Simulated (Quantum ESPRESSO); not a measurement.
# Tuning a hybrid functional on SiC (Moissanite 3C), part 3 of 3

How does the gap of SiC (Moissanite 3C) depend on the share of exact exchange in a hybrid functional?

Quantum ESPRESSO 7.5; DFT PBE, scalar-relativistic, plane waves, PseudoDojo norm-conserving pseudopotentials, table sr-pbe-0.4.1-standard (the session's first sound run).

So far. Step 6 (Hybrid run, α = 0.15): At α = 0.15 the gap is 2.260 eV, +318 meV from α = 0.1.

**7. Hybrid run, α = 0.2**

Level of this step: DFT PBE0-type hybrid, scalar-relativistic, plane waves, PseudoDojo norm-conserving pseudopotentials, table sr-pbe-0.4.1-standard (Quantum ESPRESSO).

The geometry of step 6 again, with the exact exchange changed.

Contents of scf.in:

```
&CONTROL
  calculation = 'scf'
  prefix      = 'x'
  outdir      = './tmp'
  pseudo_dir  = './pseudo'
  tprnfor     = .false.
  tstress     = .false.
/
&SYSTEM
  ibrav        = 0
  nat          = 2
  ntyp         = 2
  ecutwfc      = 82.0
  input_dft    = 'pbe0'
  occupations  = 'fixed'
  nbnd         = 6
  nqx1         = 4
  nqx2         = 4
  nqx3         = 4
  ecutfock     = 123
  exx_fraction = 0.2
/
&ELECTRONS
  conv_thr         = 1.0d-08
  mixing_beta      = 0.7
  electron_maxstep = 100
/
ATOMIC_SPECIES
 Si     28.0850  Si.upf
 C      12.0110  C.upf
CELL_PARAMETERS angstrom
     0.000000000    2.179000000    2.179000000
     2.179000000    0.000000000    2.179000000
     2.179000000    2.179000000    0.000000000
ATOMIC_POSITIONS crystal
 Si     0.000000000   0.000000000   0.000000000
 C      0.750000000   0.750000000   0.750000000
K_POINTS automatic
 4 4 4 0 0 0
```

Launch:

```
> OMP_NUM_THREADS=1 mpirun -n 8 pw.x -nk 8 -in scf.in > scf.out
```

What it wrote:

```text
[banner, memory and clock lines left out]
Program PWSCF v.7.5

     IMPORTANT: XC functional enforced from input :
     Exchange-correlation= PBE0
                           (   6   4   8   4   0   0   0)
     EXX-fraction              =        0.25
     Any further DFT definition will be discarded
     Please, verify this is what you really want

     EXX fraction changed:   0.20
     Message from routine setup :
     BEWARE: nonlinear core correction is not consistent with hybrid XC
[...]
convergence has been achieved in   1 iterations

     Using ACE for calculation of exact exchange
     ACE projected onto     6 (nbndproj) and applied to     6 (nbnd) bands
     BEWARE: negative dexx:  -0.881E-08

!!   total energy              =     -20.26996222 Ry
     Harris-Foulkes estimate   =     -20.26996222 Ry
     est. exchange err (dexx)  =          8.8E-09 Ry
     - averaged Fock potential =       2.19567805 Ry
     + Fock energy (ACE)       =      -1.09783635 Ry

     EXX self-consistency reached

     XML data file, charge density, pseudopotentials, collected wavefunctions
```

Run time: 6.8 s. Hardware: 8 MPI ranks of Intel Xeon at 2.60GHz (Ice Lake), shared host; peak memory 0.14 GiB.

At α = 0.2 the gap is 2.581 eV, +321 meV from α = 0.15.

**8. Hybrid run, α = 0.25**

The geometry of step 7 again, with the exact exchange changed.

scf.in, as its differences from that of step 7:

```diff
@@ -20,3 +20,3 @@
   ecutfock     = 123
-  exx_fraction = 0.2
+  exx_fraction = 0.25
 /
```

What it wrote:

```text
[banner, memory and clock lines left out]
Program PWSCF v.7.5

     IMPORTANT: XC functional enforced from input :
     Exchange-correlation= PBE0
                           (   6   4   8   4   0   0   0)
     EXX-fraction              =        0.25
     Any further DFT definition will be discarded
     Please, verify this is what you really want

     EXX fraction changed:   0.25
     Message from routine setup :
     BEWARE: nonlinear core correction is not consistent with hybrid XC
[...]
convergence has been achieved in   1 iterations

     Using ACE for calculation of exact exchange
     ACE projected onto     6 (nbndproj) and applied to     6 (nbnd) bands
     BEWARE: negative dexx:  -0.136E-08

!!   total energy              =     -20.20532688 Ry
     Harris-Foulkes estimate   =     -20.20532688 Ry
     est. exchange err (dexx)  =          1.4E-09 Ry
     - averaged Fock potential =       2.74605887 Ry
     + Fock energy (ACE)       =      -1.37303218 Ry

     EXX self-consistency reached

     XML data file, charge density, pseudopotentials, collected wavefunctions
```

Elapsed: 7.8 s, on 8 MPI ranks; peak memory 0.15 GiB.

At α = 0.25 the gap is 2.904 eV, +324 meV from α = 0.2.

**9. Hybrid run, α = 0.3**

Against step 8, at the same geometry, the exact exchange changes.

scf.in, as its differences from that of step 8:

```diff
@@ -20,3 +20,3 @@
   ecutfock     = 123
-  exx_fraction = 0.25
+  exx_fraction = 0.3
 /
```

What it wrote:

```text
[banner, memory and clock lines left out]
Program PWSCF v.7.5

     IMPORTANT: XC functional enforced from input :
     Exchange-correlation= PBE0
                           (   6   4   8   4   0   0   0)
     EXX-fraction              =        0.25
     Any further DFT definition will be discarded
     Please, verify this is what you really want

     EXX fraction changed:   0.30
     Message from routine setup :
     BEWARE: nonlinear core correction is not consistent with hybrid XC
[...]
convergence has been achieved in   1 iterations

     Using ACE for calculation of exact exchange
     ACE projected onto     6 (nbndproj) and applied to     6 (nbnd) bands
     BEWARE: negative dexx:  -0.105E-08

!!   total energy              =     -20.14091440 Ry
     Harris-Foulkes estimate   =     -20.14091441 Ry
     est. exchange err (dexx)  =          1.0E-09 Ry
     - averaged Fock potential =       3.29698400 Ry
     + Fock energy (ACE)       =      -1.64849415 Ry

     EXX self-consistency reached

     XML data file, charge density, pseudopotentials, collected wavefunctions
```

It took 8.4 s on 8 MPI ranks; peak memory 0.14 GiB; 65 s of CPU time.

At α = 0.3 the gap is 3.230 eV, +326 meV from α = 0.25.

**10. Hybrid run, α = 0.35**

Against step 9, at the same geometry, the exact exchange changes.

scf.in, as its differences from that of step 9:

```diff
@@ -20,3 +20,3 @@
   ecutfock     = 123
-  exx_fraction = 0.3
+  exx_fraction = 0.35
 /
```

What it wrote:

```text
[banner, memory and clock lines left out]
Program PWSCF v.7.5

     IMPORTANT: XC functional enforced from input :
     Exchange-correlation= PBE0
                           (   6   4   8   4   0   0   0)
     EXX-fraction              =        0.25
     Any further DFT definition will be discarded
     Please, verify this is what you really want

     EXX fraction changed:   0.35
     Message from routine setup :
     BEWARE: nonlinear core correction is not consistent with hybrid XC
[...]
convergence has been achieved in   1 iterations

     Using ACE for calculation of exact exchange
     ACE projected onto     6 (nbndproj) and applied to     6 (nbnd) bands
     BEWARE: negative dexx:  -0.300E-08

!!   total energy              =     -20.07671995 Ry
     Harris-Foulkes estimate   =     -20.07671995 Ry
     est. exchange err (dexx)  =          3.0E-09 Ry
     - averaged Fock potential =       3.84843266 Ry
     + Fock energy (ACE)       =      -1.92421997 Ry

     EXX self-consistency reached

     XML data file, charge density, pseudopotentials, collected wavefunctions
```

The job ended after 8.9 s (8 MPI ranks; peak memory 0.15 GiB).

At α = 0.35 the gap is 3.559 eV, +329 meV from α = 0.3.

**11. Hybrid run, α = 0.4**

Against step 10, at the same geometry, the exact exchange changes.

scf.in, as its differences from that of step 10:

```diff
@@ -20,3 +20,3 @@
   ecutfock     = 123
-  exx_fraction = 0.35
+  exx_fraction = 0.4
 /
```

What it wrote:

```text
[banner, memory and clock lines left out]
Program PWSCF v.7.5

     IMPORTANT: XC functional enforced from input :
     Exchange-correlation= PBE0
                           (   6   4   8   4   0   0   0)
     EXX-fraction              =        0.25
     Any further DFT definition will be discarded
     Please, verify this is what you really want

     EXX fraction changed:   0.40
     Message from routine setup :
     BEWARE: nonlinear core correction is not consistent with hybrid XC
[...]
convergence has been achieved in   1 iterations

     Using ACE for calculation of exact exchange
     ACE projected onto     6 (nbndproj) and applied to     6 (nbnd) bands
     BEWARE: negative dexx:  -0.772E-08

!!   total energy              =     -20.01273885 Ry
     Harris-Foulkes estimate   =     -20.01273885 Ry
     est. exchange err (dexx)  =          7.7E-09 Ry
     - averaged Fock potential =       4.40038773 Ry
     + Fock energy (ACE)       =      -2.20019927 Ry

     EXX self-consistency reached

     XML data file, charge density, pseudopotentials, collected wavefunctions
```

Elapsed: 8.5 s, on 8 MPI ranks; peak memory 0.14 GiB.

At α = 0.4 the gap is 3.890 eV, +331 meV from α = 0.35.

**12. Hybrid run, α = 0.45**

Against step 11, at the same geometry, the exact exchange changes.

scf.in, as its differences from that of step 11:

```diff
@@ -20,3 +20,3 @@
   ecutfock     = 123
-  exx_fraction = 0.4
+  exx_fraction = 0.45
 /
```

What it wrote:

```text
[banner, memory and clock lines left out]
Program PWSCF v.7.5

     IMPORTANT: XC functional enforced from input :
     Exchange-correlation= PBE0
                           (   6   4   8   4   0   0   0)
     EXX-fraction              =        0.25
     Any further DFT definition will be discarded
     Please, verify this is what you really want

     EXX fraction changed:   0.45
     Message from routine setup :
     BEWARE: nonlinear core correction is not consistent with hybrid XC
[...]
convergence has been achieved in   1 iterations

     Using ACE for calculation of exact exchange
     ACE projected onto     6 (nbndproj) and applied to     6 (nbnd) bands
     BEWARE: negative dexx:  -0.396E-08

!!   total energy              =     -19.94896660 Ry
     Harris-Foulkes estimate   =     -19.94896660 Ry
     est. exchange err (dexx)  =          4.0E-09 Ry
     - averaged Fock potential =       4.95283676 Ry
     + Fock energy (ACE)       =      -2.47642148 Ry

     EXX self-consistency reached

     XML data file, charge density, pseudopotentials, collected wavefunctions
```

Run time: 9.2 s. Hardware: 8 MPI ranks; peak memory 0.15 GiB.

At α = 0.45 the gap is 4.223 eV, +333 meV from α = 0.4.

**13. Summary of results**

```yaml
alpha_0p01: gap 1.378 eV
alpha_0p05: gap 1.627 eV
alpha_0p1: gap 1.942 eV
alpha_0p15: gap 2.260 eV
alpha_0p2: gap 2.581 eV
alpha_0p25: gap 2.904 eV
alpha_0p3: gap 3.230 eV
alpha_0p35: gap 3.559 eV
alpha_0p4: gap 3.890 eV
alpha_0p45: gap 4.223 eV
```

The gap grows almost linearly with the share α of exact exchange: E_g = 1.30 eV + 6.47 eV · α, with a largest miss of 16 meV. The exchange is unscreened, so its long-range part is mixed in too and converges slowly with the mesh. The gap is read on the 4×4×4 mesh, with exchange summed on 4×4×4 points; an extremum off the mesh would lower it, and a coarse exchange sum shifts gap and slope. Total energies of these runs are not comparable with the semilocal one. The pseudopotentials and their core corrections were made with PBE.

[Launcher and loader lines and one remark on files are left out of these logs.]

[Logs are printed without paths, hosts, clocks, repeated set-up lines and the standing remarks that a program may print on its own settings, such as how far it seeks lower states.]

[Hosts, paths, dates, database ids (printed as entryN), source tags and the programs' standing remarks are cut or masked in the printed files.]
